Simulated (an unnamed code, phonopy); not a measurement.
# CaO (Lime): free energy at 300 K against volume, fitted and tested on a withheld row

System: CaO (Lime), 1 Ca and 1 O in the cell, space group Fm-3m. From the study “How CaO (Lime, Fm-3m) expands on warming”.

Method: DFT r2SCAN, scalar-relativistic, plane waves, PAW (unnamed code).

Computed values, one withheld:

```tsv
volume (Å³/atom)	free energy at 300 K (meV/atom)
13.781	5.17
13.989	4.20
14.288	?
14.549	11.55
14.814	19.44
```

Q: Choose a law, fit it, and give the withheld free energy at 300 K (volume = 14.288 Å³/atom).

**Law.** Energy against volume follows the Birch–Murnaghan form, which is a polynomial in the Eulerian strain: second order (which fixes B′ at 4), a parabola in t = (V/14.288)^(−2/3) − 1. In symbols, E = c0 + c1 t + c2 t², with free energy at 300 K in meV/atom.

**Fit.** Least squares on 4 rows gives c0 = 6.438, c1 = -302.188 and c2 = 10249.

```tsv
volume (Å³/atom)	t	computed	fit	computed − fit
13.781	0.024379	5.17	5.162	0.008
13.989	0.014199	4.20	4.214	-0.014
14.549	-0.011996	11.55	11.538	0.012
14.814	-0.023814	19.44	19.446	-0.006
```

The slope vanishes at t = 0.01474, so the minimum lies at V = 14.288 × (1 + t)^(−3/2) = 13.98 Å³/atom. There B = V d²E/dV² = (4/9)(1 + t)² (d²E/dt²) / V = 108 GPa.

**Prediction.** At volume = 14.288 Å³/atom, t = 0, so the law predicts 6.438 meV/atom. The computed value is 6.45 meV/atom, 0.012 above the prediction. The row lies between fitted rows, so this is an interpolation.

Wall times in the study that this comes from, which may hold more runs than are used here (unnamed code, r2SCAN, CaO, 2 atoms), all on 4 threads of Arm Neoverse V1, shared host:

| run | k-mesh | cutoff | q-mesh | runs | wall time |
| --- | --- | --- | --- | --- | --- |
| SCF | 6×6×6 | 500 eV | – | 1 | 1.2 s |
| cell relaxation | 8×8×8 | 500 eV | – | 2 | 1.5 to 2.8 s each |
| DFPT phonons and thermal expansion | 8×8×8 | 580 eV | 4×4×4 | 1 | 40 min |

[Logs are printed without paths, hosts, clocks, repeated set-up lines and the standing remarks that a program may print on its own settings, such as how far it seeks lower states.]

[Hosts, paths, dates, database ids (printed as entryN), source tags and the programs' standing remarks are cut or masked in the printed files.]

[A step with changed settings may run another functional than the one named; its input shows which.]
